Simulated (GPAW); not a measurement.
# Optical response of CdO (Monteponite), part 2 of 2

Aim: the dielectric function of CdO (Monteponite), and the optical constants that follow from it.

GPAW 26.7.0; DFT, PBE, plane-wave PAW (GPAW data sets), scalar-relativistic, RPA, optical limit.

So far. Step 2 (Ground state): There are states at the Fermi level within the smearing, so the occupations stay smeared and the carriers get a Drude term.

## (4) Dielectric function, RPA

Local fields let the induced charge screen the field inside the cell, which as a rule lowers ε, most along directions where the density is uneven.

This step: DFT, PBE, plane-wave PAW (GPAW data sets), scalar-relativistic, RPA, optical limit (GPAW 26.7.0).

File df.py:

```python
from gpaw.response.df import DielectricFunction

df = DielectricFunction('full.gpw', frequencies={'type': 'nonlinear', 'domega0': 0.03, 'omega2': 8},
                        ecut=50,
                        eta=0.15,
                        nbands=24,
                        rate=0.05,
                        txt='df.txt')
for direction in ['x', 'z']:
    df.get_dielectric_function(xc='RPA', direction=direction, filename=f'df_{direction}.csv')
```

Started as:

```bash
$ OMP_NUM_THREADS=1 python df.py
```

Numbers of over 12 decimals in the logs are rounded to 6 here.

Log:

```text
Using integrator: PointIntegrator
NonLinearFrequencyDescriptor(from 0.000 to 58.501 eV, 485 points)
Nonperiodic BCs:  [False False False]
Using integrator: PointIntegrator
NonLinearFrequencyDescriptor(from 0.000 to 58.501 eV, 485 points)
Nonperiodic BCs:  [False False False]
Using integrator: PointIntegrator

Calculating chi0 body with:
    Ground state adapter containing:
    Number of spins: 1
    Number of kpoints: 2197
    Number of irreducible kpoints: 84
    Number of completely occupied states: 7
    Number of partially occupied states: 10

    Linear response parametrization:
    q_c: [0.0, 0.0, 0.0]
    Number of frequency points: 485
    Planewave cutoff: 50.0
    Number of bands: 24
    Number of planewaves: 15
    Broadening (eta): 0.15

Integrating chi0 body.

Symmetries of q_c:
    Direct symmetries (Uq -> q): 48
    Indirect symmetries (TUq -> q): 0
In total 48 allowed symmetries.

84 groups of equivalent kpoints. 96.176604% reduction.

Integral kind: spectral function

Calculating chi0 optical extensions with:
    Ground state adapter containing:
    Number of spins: 1
    Number of kpoints: 2197
    Number of irreducible kpoints: 84
    Number of completely occupied states: 7
    Number of partially occupied states: 10

    Linear response parametrization:
    Number of frequency points: 485
    Planewave cutoff: 50.0
    Number of bands: 24
    Number of planewaves: 15
    Broadening (eta): 0.15
Integrating chi0 head and wings.

Symmetries of q_c:
    Direct symmetries (Uq -> q): 48
    Indirect symmetries (TUq -> q): 0
In total 48 allowed symmetries.

84 groups of equivalent kpoints. 96.176604% reduction.

Integral kind: spectral function wings

Calculating drude chi0 with:
    Number of frequency points:485
    Plasma frequency decay rate: 0.05 eV

    Ground state adapter containing:
    Number of spins: 1
    Number of kpoints: 2197
    Number of irreducible kpoints: 84
    Number of completely occupied states: 7
    Number of partially occupied states: 10

Symmetries of q_c:
    Direct symmetries (Uq -> q): 48
    Indirect symmetries (TUq -> q): 0
In total 48 allowed symmetries.

84 groups of equivalent kpoints. 96.176604% reduction.

Integral kind: intraband
Plasma frequency:
[[1.06+0.j 0.  +0.j 0.  +0.j]
 [0.  +0.j 1.06+0.j 0.  -0.j]
 [0.  +0.j 0.  -0.j 1.06+0.j]]
```

Wall time 6.8 s (1 thread of Arm Neoverse V2, shared host); peak memory 0.22 GiB.

Some rows of df_x.csv (energy; Re and Im without local fields; Re and Im with them):

```text
0.000000, 457.909107, 0.000000, 457.820090, 0.000000
0.429336, 0.643824, 1.522868, 0.555798, 1.523176
0.878195, 5.447232, 0.372293, 5.361950, 0.373867
1.347938, 7.335931, 1.031239, 7.259774, 1.039803
1.840057, 6.791396, 2.161070, 6.708497, 2.184263
2.356191, 6.981493, 3.047638, 6.897448, 3.089138
2.898142, 5.721507, 2.367168, 5.599835, 2.401084
3.467895, 4.993943, 3.391637, 4.840487, 3.446939
4.067647, 4.711773, 4.161408, 4.518528, 4.211031
4.699832, 3.773724, 4.381666, 3.528149, 4.388239
5.367152, 3.407879, 3.223409, 3.117931, 3.173089
6.072622, 3.810532, 3.348983, 3.458710, 3.141235
6.819608, 1.011983, 4.023367, 0.925563, 3.935503
7.611886, 2.372356, 2.832297, 2.156741, 2.658294
8.453705, 1.245267, 3.729130, 1.325841, 3.549588
9.349861, 0.875705, 2.415311, 0.734318, 2.371355
10.305790, 2.360167, 2.823116, 2.128504, 2.480083
11.327680, 2.345147, 3.115687, 2.230214, 2.609518
12.422601, 0.051355, 3.402840, 0.402078, 3.298180
13.598673, -0.757382, 2.263747, -0.688600, 2.360364
```

The Im ε, E ∥ x or z has structure finer than the step of the table below, so its rows give means over 0.25 eV, whole bins alone (the curve runs from 0.305 to 14.0 eV). Peaks (eV: height): 2.624: 4.01, 3.220: 4.19, 4.290: 4.56, 6.602: 5.39, 8.330: 3.83, 8.895: 3.84, 11.787: 4.05.

Sum at mesh points, not converged in k. The Im ε, E ∥ x or z by photon energy; means over each step:

| photon energy (eV) | Im ε, E ∥ x or z |
| --- | --- |
| 0.50 | 1.15 |
| 0.75 | 0.447 |
| 1.00 | 0.403 |
| 1.25 | 0.737 |
| 1.50 | 2.12 |
| 1.75 | 2.11 |
| 2.00 | 2.48 |
| 2.25 | 2.45 |
| 2.50 | 3.63 |
| 2.75 | 3.24 |
| 3.00 | 3.02 |
| 3.25 | 4.08 |
| 3.50 | 3.58 |
| 3.75 | 3.93 |
| 4.00 | 4.15 |
| 4.25 | 4.42 |
| 4.50 | 4.42 |
| 4.75 | 4.44 |
| 5.00 | 4.03 |
| 5.25 | 3.09 |
| 5.50 | 3.25 |
| 5.75 | 3.42 |
| 6.00 | 3.24 |
| 6.25 | 4.10 |
| 6.50 | 5.07 |
| 6.75 | 4.49 |
| 7.00 | 3.36 |
| 7.25 | 3.00 |
| 7.50 | 2.58 |
| 7.75 | 2.96 |
| 8.00 | 3.03 |
| 8.25 | 3.57 |
| 8.50 | 3.40 |
| 8.75 | 3.39 |
| 9.00 | 3.54 |
| 9.25 | 2.62 |
| 9.50 | 2.28 |
| 9.75 | 2.09 |
| 10.00 | 1.83 |
| 10.25 | 2.25 |
| 10.50 | 2.67 |
| 10.75 | 2.56 |
| 11.00 | 2.43 |
| 11.25 | 2.51 |
| 11.50 | 3.34 |
| 11.75 | 3.99 |
| 12.00 | 3.67 |
| 12.25 | 3.42 |
| 12.50 | 3.23 |
| 12.75 | 3.31 |
| 13.00 | 3.65 |
| 13.25 | 3.07 |
| 13.50 | 2.47 |
| 13.75 | 2.16 |

Values under 1 per cm are given as 1; sum at mesh points, not converged in k. The absorption coefficient, E ∥ x or z by photon energy:

```
photon energy (eV)  absorption coefficient, E ∥ x or z (1/cm)
               0.5                                      17381
               1.0                                       8175
               1.5                                      63086
               2.0                                      1.0e5
               2.5                                      1.8e5
               3.0                                      1.7e5
               3.5                                      2.6e5
               4.0                                      3.6e5
               4.5                                      4.7e5
               5.0                                      5.5e5
               5.5                                      4.6e5
               6.0                                      4.9e5
               6.5                                      8.0e5
               7.0                                      7.5e5
               7.5                                      6.1e5
               8.0                                      7.1e5
               8.5                                      9.3e5
               9.0                                      1.1e6
               9.5                                      8.6e5
              10.0                                      6.7e5
              10.5                                      9.3e5
              11.0                                      9.0e5
              11.5                                      1.1e6
              12.0                                      1.5e6
              12.5                                      1.5e6
              13.0                                      1.8e6
              13.5                                      1.8e6
```

The loss function −Im 1/ε at q → 0, E ∥ x or z has structure finer than the step of the table below, so its rows give means over 0.5 eV, whole bins alone (the curve runs from 0.305 to 14.0 eV). Peaks (eV: height): 0.43: 0.579, 5.12: 0.204, 7.32: 0.296, 9.62: 0.385.

Sum at mesh points, not converged in k. Loss function −Im 1/ε at q → 0, E ∥ x or z against energy loss; means over each step:

energy loss (eV), loss function −Im 1/ε at q → 0, E ∥ x or z and a bar:
```
      1.0      0.013 
      1.5      0.036 ##
      2.0      0.050 ###
      2.5      0.070 #####
      3.0      0.075 #####
      3.5      0.097 #######
      4.0      0.107 ########
      4.5      0.132 ##########
      5.0      0.177 #############
      5.5      0.161 ############
      6.0      0.149 ###########
      6.5      0.157 ############
      7.0      0.257 ####################
      7.5      0.256 ####################
      8.0      0.217 #################
      8.5      0.241 ###################
      9.0      0.281 ######################
      9.5      0.380 ##############################
     10.0      0.324 #########################
     10.5      0.264 #####################
     11.0      0.277 ######################
     11.5      0.211 ################
     12.0      0.260 ####################
     12.5      0.301 ########################
     13.0      0.278 ######################
     13.5      0.370 #############################
```

The Im ε, E ∥ x or z has structure finer than the step of the table below, so its rows give means over 0.25 eV, whole bins alone (the curve runs from 0.305 to 14.0 eV). Peaks (eV: height): without local fields 2.624: 3.95, 3.220: 4.13, 4.793: 4.55, 6.602: 5.62, 8.330: 4.14, 8.895: 3.95, 11.710: 4.61; with local fields 2.624: 4.01, 3.220: 4.19, 4.290: 4.56, 6.602: 5.39, 8.330: 3.83, 8.895: 3.84, 11.787: 4.05.

Sum at mesh points, not converged in k. The Im ε, E ∥ x or z by photon energy; means over each step:

```csv
photon energy (eV),without local fields,with local fields
0.50,1.15,1.15
0.75,0.446,0.447
1.00,0.401,0.403
1.25,0.731,0.737
1.50,2.10,2.12
1.75,2.09,2.11
2.00,2.46,2.48
2.25,2.42,2.45
2.50,3.58,3.63
2.75,3.19,3.24
3.00,2.98,3.02
3.25,4.02,4.08
3.50,3.52,3.58
3.75,3.87,3.93
4.00,4.10,4.15
4.25,4.38,4.42
4.50,4.39,4.42
4.75,4.44,4.44
5.00,4.04,4.03
5.25,3.13,3.09
5.50,3.33,3.25
5.75,3.52,3.42
6.00,3.41,3.24
6.25,4.45,4.10
6.50,5.37,5.07
6.75,4.61,4.49
7.00,3.47,3.36
7.25,3.09,3.00
7.50,2.72,2.58
7.75,3.18,2.96
8.00,3.32,3.03
8.25,3.91,3.57
8.50,3.57,3.40
8.75,3.53,3.39
9.00,3.58,3.54
9.25,2.64,2.62
9.50,2.34,2.28
9.75,2.23,2.09
10.00,2.00,1.83
10.25,2.54,2.25
10.50,3.01,2.67
10.75,2.94,2.56
11.00,2.82,2.43
11.25,2.96,2.51
11.50,4.02,3.34
11.75,4.51,3.99
12.00,3.89,3.67
12.25,3.58,3.42
12.50,3.31,3.23
12.75,3.37,3.31
13.00,3.58,3.65
13.25,2.89,3.07
13.50,2.37,2.47
13.75,2.09,2.16
```

The reflectivity at normal incidence, E ∥ x or z has structure finer than the step of the table below, so its rows give means over 0.5 eV, whole bins alone (the curve runs from 0.305 to 14.0 eV). Peaks (eV: height): 2.39: 22.9, 3.14: 23.0, 6.66: 26.9, 8.39: 20.5, 9.02: 22.8, 13.25: 32.8.

Sum at mesh points, not converged in k. Table of reflectivity at normal incidence, E ∥ x or z by photon energy; means over each step:

| photon energy (eV) | reflectivity at normal incidence, E ∥ x or z (%) |
| --- | --- |
| 1.0 | 17.2 |
| 1.5 | 21.3 |
| 2.0 | 20.6 |
| 2.5 | 22.2 |
| 3.0 | 20.9 |
| 3.5 | 21.0 |
| 4.0 | 21.5 |
| 4.5 | 21.8 |
| 5.0 | 19.7 |
| 5.5 | 17.0 |
| 6.0 | 17.8 |
| 6.5 | 24.3 |
| 7.0 | 20.0 |
| 7.5 | 14.6 |
| 8.0 | 16.3 |
| 8.5 | 18.7 |
| 9.0 | 20.9 |
| 9.5 | 14.5 |
| 10.0 | 10.5 |
| 10.5 | 14.0 |
| 11.0 | 13.2 |
| 11.5 | 17.4 |
| 12.0 | 22.5 |
| 12.5 | 22.1 |
| 13.0 | 27.1 |
| 13.5 | 30.4 |

Optical constants at common wavelengths, from n + ik = √ε:

```csv
wavelength (nm),n,k,R (%),1/α
800,2.68,0.489,22.2,130 nm
532,2.69,0.538,22.6,79 nm
450,2.29,0.696,19.0,51 nm
405,2.61,0.668,22.5,48 nm
365,2.32,0.800,20.4,36 nm
248,1.89,1.081,20.6,18 nm
193,2.11,1.154,23.3,13 nm
```

A polished face would reflect 21 % of daylight and look grey (CIE x = 0.309, y = 0.339 under D65).

## (5) Summary of results

**Reading.** At this level (PBE, RPA) CdO is a metal. The mesh is too coarse to trust the carriers' weight, the reflectivity or the colour to better than tens of per cent. A polished face would reflect 21 % of daylight and look grey (CIE x = 0.309, y = 0.339 under D65). The carriers' damping of 0.05 eV is typed, not computed; it shapes the response at the lowest energies. In this version of GPAW the matrix elements of the optical limit are incomplete, which can lower ε − 1 by up to a tenth where first-row anions or d states rule, and shift it by more in d metals. GPAW's carrier term has the form −ωp²/(ω + i·rate)², which damps like twice the rate and fails at low energy, so the curves leave the lowest energies out. The sum runs over mesh points 0.18 Å⁻¹ apart with no interpolation, so peaks are partly noise of the mesh, and the Drude plasma energy, a sum over the Fermi surface, isn't converged.

[Machine, clock and banner lines and Python warnings are left out of the logs.]

[Logs are printed without paths, hosts, clocks, repeated set-up lines and the standing remarks that a program may print on its own settings, such as how far it seeks lower states.]

[Hosts, paths, dates, database ids (printed as entryN), source tags and the programs' standing remarks are cut or masked in the printed files.]
